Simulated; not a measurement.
# Charge state +1 of H_i (4-fold void) in MgS (F-43m), part 2 of 2

How does the lattice of MgS (F-43m) respond to H_i (4-fold void) at charge +1, and which states lie at the filling edge? The model is a cell of 72 host atoms with 1 H put in.

Plane-wave PAW DFT, PBEsol; relaxation and single points of a defect supercell at fixed charge in a uniform background.

So far. Step 2 (Relaxing the atoms, PBEsol): Among the atoms that came to bonding distance: S38–H73 1.38 Å (from 2.83).

### 3. Levels and charges at this geometry

Level of this step: plane-wave PAW DFT, PBEsol; single point of a charged defect supercell on the structure relaxed with PBEsol.

This run also reports how far each state near the gap is spread.

qp1.point/input.yaml

```yaml
crystal:
  checkpoint: "../qp1.relax.run"
  host: checkpoint
total_charge: 1
basis:
  ecutwfc: 420
  xc_grid: 2
hamiltonian:
  xc: pbesol
kpoints:
  mp_grid: { grid: [1, 1, 1], shift: [0.25, 0.25, 0.25] }
scf:
  occupations: { method: fixed }
  max_iter: 60
output:
  forces: true
  eigenvalues: true
  charged_corrections:
    epsilon: 4.14
    static_epsilon: 6.69
    defect_position: [0.25, 0.25, 0.6875]
  eigenstates: { localisation: true }
  populations: true
  band_densities: [{ bands: [v1, v1] }, { bands: [c1, c1] }]
  write_density: true
  write_potential: true
  volumetric_format: npy
checkpoint:
  read: "../qp1.relax.run"
  write: "../qp1.point.run"
  compress: false
  write_wavefunctions: false
  write_every: 100000
```

On the command line:

```console
$ dft run input.yaml --threads 4 --pin off --max-ram 6594MiB --backend cpu --events-out ev --progress --plain --runs-dir out
```

Numbers of over 12 decimals in the logs are rounded to 6 here.

Output:

```text
[...]
crystal.checkpoint: the structure is that of <dir>, a `relax` run, at its step 25: its result, under pbesol at a charge of 1 e; 73 atoms read, 0 with a starting moment; crystal.structure_sha256 for this input is
[...]
Crystal: 73 atoms, lattice volume = 1624.580 Å³
Basis set: ecut = 420 eV, 31637 PW (Γ), exchange–correlation on 162×162×216 points (8 copies of the dense FFT grid, shifted against one another)
Bands: 361, of which v1, the nominal top of the filled ones, is band 288 counted from 1 (287 counted from 0)
Symmetry: 1 space group operations
[...]
k-points: 1
[...]
SCF iter   1: F=—  HF=-100810.316473 eV  |F-HF|=—  |Δ(HF+E_count)|=         —  Δρ=8.12e-7  dr2=1.83e-8  ethr=1.01e-11  ⟨swp⟩=3.0  Hψ=883  notcnv=0
[...]
SCF iter   2: F=-100810.316473 eV  HF=-100810.316473 eV  |F-HF|=2.60e-9  |Δ(HF+E_count)|=   2.39e-9  Δρ=4.74e-7  dr2=6.68e-9  ethr=3.18e-12  ⟨swp⟩=7.0  Hψ=1752  notcnv=0
SCF 1 converged in 2 iterations: F = -100810.316473 eV  dr2 = 6.68e-9
[...]
SCF converged after 2 iterations
Free energy (F): -100810.316473 eV
[...]
Internal energy: -100810.316473 eV  (E = F + TS)
E sigma→0 (E₀):  -100810.316473 eV
Fermi energy:    3.133428 eV
[...]
--- Forces (eV/Å), atoms counted from 1 ---
  atom   1  Mg    -0.00031607    -0.00053517     0.00027171
  atom   2  S      0.00038280     0.00065316    -0.00013617
  [... 5 atoms left out ...]
  atom   8  S     -0.00023394     0.00059300     0.00031266
  [... 5 atoms left out ...]
  atom  14  S      0.00034694     0.00065240     0.00121538
  atom  15  Mg    -0.00001918    -0.00001640     0.00003965
  atom  16  S      0.00162163    -0.00093841    -0.00020128
  [... 13 atoms left out ...]
  atom  30  S     -0.00014982    -0.00038103     0.00085747
  atom  31  Mg     0.00083210     0.00022884    -0.00086492
  [... 5 atoms left out ...]
  atom  37  Mg    -0.00085776    -0.00076213    -0.00142070
  atom  38  S      0.02357311    -0.01292826    -0.02013620
  atom  39  Mg    -0.00232478    -0.00008163     0.00298162
  [... 33 atoms left out ...]
  atom  73  H     -0.02179444     0.01325227     0.02086615
  max |Σ_I F_I| component: 1.46e-5 eV/Å
--- Charged-cell corrections in eV (Makov–Payne, q = +1.000 e, ε = 4.140 of the electrons, 6.690 with the ions) ---
[...]
E_corr1          = +0.420482  (monopole, q²α_M/2εL)
  F Makov-Payne    = n/a  (the rows are of the electrons' constant alone; dft place-levels tells what screens the charge)
[...]
--- Band table (eV) ---
[...]
--- Löwdin populations: 73 sites ---
  site symbol       q [e]
     0     Mg      8.5899
     1      S      7.2770
  [... 5 atoms left out ...]
     7      S      7.2776
  [... 5 atoms left out ...]
    13      S      7.2757
    14     Mg      8.5894
    15      S      7.2644
  [... 13 atoms left out ...]
    29      S      7.2761
    30     Mg      8.5877
  [... 5 atoms left out ...]
    36     Mg      8.5866
    37      S      6.7788
    38     Mg      8.5832
  [... 33 atoms left out ...]
    72      H      0.8598
  spilling = 0.007751 (of n_electrons = 576.000000)
--- Band densities, each state counted as filled ---
  window                                       electrons  max residual (eV)  cut levels
  bands: [v1, v1]                               2.000000             1.3e-9           0
  bands: [c1, c1]                               2.000000             2.6e-5           0
```

Elapsed: 25 s, on 4 threads of Arm Neoverse V2, shared host; peak memory 3 GiB.

From eigenstates.tsv, first k-point; energies on the run's zero. The participation number counts the atoms that a state is spread over, of 73; bands count from 0.

```tsv
spin	band	energy (eV)	occupation	participation	largest share on	share
both	282	2.934	2.00	28.7	S18	0.07
both	283	2.946	2.00	29.0	S34	0.07
both	284	2.965	2.00	41.1	S72	0.04
both	285	3.002	2.00	35.8	S8	0.05
both	286	3.127	2.00	39.8	S18	0.05
both	287	3.133	2.00	32.3	S18	0.06
both	288	6.652	0.00	27.5	Mg61	0.12
both	289	6.986	0.00	16.3	Mg61	0.14
both	290	7.297	0.00	61.4	Mg61	0.04
both	291	7.487	0.00	63.0	Mg61	0.03
both	292	7.514	0.00	67.6	Mg45	0.03
```

Under PBEsol at one point at (¼, ¼, ¼), the highest filled state is spread over 32 of 73 atoms, and the lowest empty one, 3.52 eV above it, is spread over 27 of 73 atoms.

Valence electrons by atom (Löwdin), nearest atoms first, with the excess over far atoms of the same element, which can also hold differences between inequivalent host sites (the log counts sites from 0):

```tsv
atom	distance from the centre (Å)	electrons	excess
H73	2.17	0.860	-
Mg15	2.45	8.589	-0.001
Mg31	2.50	8.588	-0.003
Mg37	2.53	8.587	-0.004
Mg39	2.54	8.583	-0.008
S38	2.65	6.779	-0.498
S16	2.78	7.264	-0.012
S14	2.81	7.276	-0.001
```

Smooth density of the highest filled band in the bc plane at fractional x = 0.250, through the centre, with atoms of H within 0.45 Å of it.

Ten even steps from '0' (0.00 × 1e-3 Å⁻³) to '9' (2.67 × 1e-3 Å⁻³), each cell a mean:
```
2320000000023210000000133100000000
0000000000000000000000000000000000
0000000000000000000000000000000000
1000000000000000000001110001100001
3200000000121000000001331000110013
3210000000011000000000232000000001
0100000000000000000000011000000000
0000000000000000000000000000000000
0000000000000000000000000000000000
0000000000000000000000000000000000
0000000000000000000000000000000000
0000000000000000000000000000000000
0000000000000000000000000000000000
0000000000000000000000000000000000
0000000000000000000000000000000000
0000111000110000110001100000000000
2100011000232000010001221000000001
1100000000122000000000221000000001
0000000000000000000000000000000000
0000000000000000000000000000000000
0000111000000001210000000011100000
2001232100221002331002320012320012
7410122101475101232004984101220026
8730001000378410011002797200010014
```
Columns run along b (12.0 Å), rows up along c (16.0 Å). Atoms in or near the plane, at fractional coordinates: H at (0.46, 0.62).

Smooth density of the lowest empty band in the bc plane at fractional x = 0.250, through the centre, with atoms of H within 0.45 Å of it.

Values in units of 1e-2 Å⁻³, 13 rows by 16 columns, each cell a mean:
```
0.1 0.1 0.1 0.2 0.2 0.2 0.2 0.2 0.1 0.1 0.1 0.1 0.1 0.1 0.1 0.1
0.1 0.1 0.1 0.1 0.1 0.1 0.1 0.1 0.1 0.1 0.1 0.1 0.0 0.0 0.1 0.1
0.1 0.0 0.0 0.0 0.0 0.0 0.0 0.0 0.0 0.1 0.1 0.0 0.0 0.0 0.1 0.1
0.1 0.1 0.1 0.1 0.1 0.1 0.2 0.2 0.1 0.1 0.1 0.1 0.1 0.1 0.1 0.1
0.1 0.1 0.0 0.1 0.1 0.3 2.4 6.3 1.0 0.2 0.1 0.0 0.1 0.1 0.1 0.1
0.1 0.1 0.1 0.1 0.1 0.1 0.5 3.0 1.5 0.3 0.1 0.0 0.0 0.1 0.1 0.1
0.1 0.1 0.1 0.2 0.1 0.1 0.1 0.1 0.1 0.1 0.1 0.0 0.1 0.1 0.2 0.2
0.1 0.1 0.1 0.1 0.2 0.1 0.1 0.1 0.1 0.1 0.1 0.0 0.1 0.1 0.2 0.2
0.1 0.0 0.0 0.1 0.1 0.1 0.1 0.1 0.1 0.1 0.1 0.1 0.0 0.1 0.1 0.1
0.1 0.1 0.1 0.1 0.1 0.1 0.1 0.1 0.1 0.1 0.1 0.1 0.1 0.1 0.1 0.1
0.1 0.1 0.1 0.1 0.1 0.1 0.1 0.1 0.1 0.1 0.1 0.1 0.1 0.1 0.1 0.1
0.1 0.0 0.0 0.1 0.1 0.1 0.1 0.0 0.0 0.1 0.1 0.0 0.0 0.0 0.1 0.1
0.0 0.0 0.1 0.1 0.1 0.1 0.1 0.1 0.1 0.1 0.1 0.0 0.1 0.1 0.1 0.1
```
Columns run along b (12.0 Å), rows up along c (16.0 Å). Atoms in or near the plane, at fractional coordinates: H at (0.46, 0.62).

Valence density in the bc plane at fractional x = 0.250, through the centre, with atoms of H within 0.45 Å of it. It is the smooth field of the valence electrons, not physical close to the nuclei.

Ten steps, logarithmic in the rise over the least value, from '0' (0.13 × 1e-1 e/Å³) to '9' (8.36 × 1e-1 e/Å³), each cell a mean:
```
4554321011345554311012355543210123
2344321100123343321000123443210001
2233333222222333332111123333322111
3333433334444333433333433344433334
6544333344666543333345665443333455
7765322223567654322234677643222345
4554321001345554310012345543210123
2344321000124565431000123443210001
2233332211124689864211123333322111
3333443333344579986443333344433333
6544333344565555665445565443333445
7765332234577654333334577653222345
4554321112345554311012355553211123
2344322100123443321000123443210001
2334433211122334332111123343322111
3334444333333334433333333344433333
6544333344566543333345665443333445
6765332233567654322234677643222345
4555321011345554311012455543210123
2344321000123343321000233443210001
2233433211122334332111123333322111
3333443333343334433333433344433334
6544333344566543333345665443333455
6765322223567654322234677543222345
```
Columns run along b (12.0 Å), rows up along c (16.0 Å). Atoms in or near the plane, at fractional coordinates: H at (0.46, 0.62).

### 4. A twin run

A result that moves with a numerical setting isn't converged in it, so settings are changed against the first run's last step.

qp1.try2/input.yaml

```yaml
crystal:
  lattice:
    - [0.0, 8.4772986, 8.4772986]
    - [8.4772986, 0.0, 8.4772986]
    - [11.3030648, 11.3030648, 0.0]
  atoms:
    - { symbol: Mg, position: [-0.00039856, -0.00371366, 0.00146665] }
    - { symbol: S, position: [0.08391906, 0.08074782, 0.06245024] }
[... 5 atom lines left out ...]
    - { symbol: S, position: [0.08369162, 0.07932661, 0.81375874] }
    - { symbol: Mg, position: [9.376e-05, 0.33001641, 0.00050187] }
[... 4 atom lines left out ...]
    - { symbol: S, position: [0.08259742, 0.41452348, 0.56427584] }
    - { symbol: Mg, position: [-0.00053497, 0.32765896, 0.75251074] }
    - { symbol: S, position: [0.08654431, 0.41339587, 0.81113756] }
[... 13 atom lines left out ...]
    - { symbol: S, position: [0.41712323, 0.07769833, 0.56412538] }
    - { symbol: Mg, position: [0.33254375, -0.00494038, 0.75195704] }
    - { symbol: S, position: [0.41914654, 0.07494537, 0.81474678] }
[... 4 atom lines left out ...]
    - { symbol: Mg, position: [0.32975063, 0.32309679, 0.49457706] }
    - { symbol: S, position: [0.38985849, 0.42190256, 0.57004367] }
    - { symbol: Mg, position: [0.33377655, 0.31900977, 0.76704696] }
[... 33 atom lines left out ...]
    - { symbol: H, position: [0.25013151, 0.45816056, 0.61868478] }
  host:
    repeats: [3, 3, 4]
    atoms:
      - { symbol: Mg, position: [0.0, 0.0, 0.0] }
      - { symbol: S, position: [0.25, 0.25, 0.25] }
total_charge: 1
basis:
  ecutwfc: "500 eV"
  xc_grid: 2
hamiltonian:
  xc: pbesol
kpoints:
  mp_grid: { grid: [1, 1, 1], shift: [0.25, 0.25, 0.25] }
scf:
  occupations: { method: fixed }
  lower_state_search: "off"
  convergence: { dr2_threshold: 1.0e-11 }
  max_iter: 60
output:
  forces: true
  eigenvalues: true
  charged_corrections:
    epsilon: 4.14
    static_epsilon: 6.69
    defect_position: [0.25, 0.25, 0.6875]
```

Output:

```text
[...]
Crystal: 73 atoms, lattice volume = 1624.580 Å³
Basis set: ecut = 500 eV, 41225 PW (Γ), exchange–correlation on 180×180×240 points (8 copies of the dense FFT grid, shifted against one another)
Bands: 361, of which v1, the nominal top of the filled ones, is band 288 counted from 1 (287 counted from 0)
Symmetry: 1 space group operations
[...]
k-points: 1
[...]
SCF iter   1: F=—  HF=-100810.446025 eV  |F-HF|=—  |Δ(HF+E_count)|=         —  Δρ=3.61e-3  dr2=3.60e-1  ethr=1.77e-3  ⟨swp⟩=5.0  Hψ=1138  notcnv=0  defer=67
[...]
SCF iter   3: F=—  HF=-100810.329416 eV  |F-HF|=—  |Δ(HF+E_count)|=   2.38e-2  Δρ=3.86e-4  dr2=3.18e-3  ethr=1.23e-5  ⟨swp⟩=3.0  Hψ=442  notcnv=0  defer=43
automatic band count: iteration 3 solves 333 bands in place of 361: the levels show a gap, and the empty bands left out lie too high to hold charge; the band table lists the bands solved (type scf.n_extra_bands for more)
SCF iter   4: F=—  HF=-100810.328999 eV  |F-HF|=—  |Δ(HF+E_count)|=   4.17e-4  Δρ=7.00e-5  dr2=1.27e-4  ethr=5.52e-7  ⟨swp⟩=2.0  Hψ=530  notcnv=0  defer=43
[...]
SCF iter  11: F=-100810.329310 eV  HF=-100810.329310 eV  |F-HF|=2.91e-11  |Δ(HF+E_count)|=    0.00e0  Δρ=9.21e-9  dr2=1.67e-12  ethr=1.00e-12  ⟨swp⟩=16.0  Hψ=2273  notcnv=0
SCF 1 converged in 11 iterations: F = -100810.329310 eV  dr2 = 1.67e-12
[...]
SCF converged after 11 iterations
Free energy (F): -100810.329310 eV
[...]
Internal energy: -100810.329310 eV  (E = F + TS)
E sigma→0 (E₀):  -100810.329310 eV
Fermi energy:    3.133402 eV
[...]
--- Forces (eV/Å), atoms counted from 1 ---
  atom   1  Mg    -0.00031746    -0.00053488     0.00027740
  atom   2  S      0.00038423     0.00065391    -0.00013781
  [... 5 atoms left out ...]
  atom   8  S     -0.00023530     0.00059419     0.00030945
  [... 5 atoms left out ...]
  atom  14  S      0.00031555     0.00061813     0.00119155
  atom  15  Mg    -0.00001665    -0.00001137     0.00003988
  atom  16  S      0.00161690    -0.00092908    -0.00019727
  [... 13 atoms left out ...]
  atom  30  S     -0.00014750    -0.00038427     0.00086566
  atom  31  Mg     0.00083783     0.00023230    -0.00087036
  [... 5 atoms left out ...]
  atom  37  Mg    -0.00088851    -0.00078864    -0.00143968
  atom  38  S      0.02526109    -0.01418373    -0.02184635
  atom  39  Mg    -0.00231329    -0.00014249     0.00298364
  [... 33 atoms left out ...]
  atom  73  H     -0.02343959     0.01462696     0.02254193
  max |Σ_I F_I| component: 9.21e-7 eV/Å
[...]
E_corr1          = +0.420482  (monopole, q²α_M/2εL)
[...]
--- Band table (eV) ---
[...]
```

It took 54 s on 4 threads; peak memory 3.7 GiB.

The change under test: scf.lower_state_search = "off", basis.ecutwfc = "500 eV" (was 420) and scf.convergence.dr2_threshold = 1e-11. Keys that steer the run, such as step limits, occupations and the start, can differ too, as the input shows.

The energy moves by -0.013 eV against the sound run on this structure.

From the caveats of place-levels on the PBEsol run of this state at one point at (¼, ¼, ¼), each cut to its opening words:

- charge +1: how wide its charge is, is not read beside other atoms or cores, and a band state would take no correction

### 5. Outcome

```json
{
 "charge": "+1",
 "total moment": "none, the run has no spin polarisation",
 "energy gained in the first finished relaxation of this state as set up": "2.76 eV, from the start as set up",
 "largest displacement from the places given at the start": "2.17 Å",
 "neighbours of H73": "S 1.38, Mg 2.48, S 2.64, Mg 2.69, Mg 2.72, S 2.88, S 2.92 Å",
 "correction by place-levels, image charge and alignment (PBEsol)": "0.24 eV",
 "highest filled state at the first k-point": "spread over 32 of 73 atoms",
 "lowest empty state at the first k-point": "3.52 eV above it, spread over 27 of 73 atoms"
}
```

In words: At charge +1 the cell relaxes by 2.76 eV from its start (a figure that depends in part on that start) in its first finished relaxation; after the last one (PBEsol) atoms stand up to 2.17 Å from the places given at the start; at the first k-point the highest filled state is spread over 32 of 73 atoms and the lowest empty one lies 3.52 eV above it. place-levels (PBEsol) holds charge +1 at 0 μB, and puts (+1/0) at 2.47 eV (no change of the lowest state) above the valence top, with a gap of 3.32 eV. The energy fell by 2.755 eV from the randomly displaced start; against the sites as typed, H73 ends farthest off, by 2.17 Å, once the mean shift is taken out. H73 ends 2.17 Å from where it was put, so the defect's name tells the start alone. Limits: one k-point off the zone centre stands for the whole zone; PBEsol makes the gap too small and tends to spread out bound carriers.

[Logs are printed without paths, hosts, clocks, repeated set-up lines and the standing remarks that a program may print on its own settings, such as how far it seeks lower states.]

[Hosts, paths, dates, database ids (printed as entryN), source tags and the programs' standing remarks are cut or masked in the printed files.]

[A defect's name tells the site on which it was built; relaxed atoms can leave that site.]

[For some hosts the program warned that the k-mesh of the response run may be too coarse for force constants and the static dielectric constant; such warnings are not shown here.]
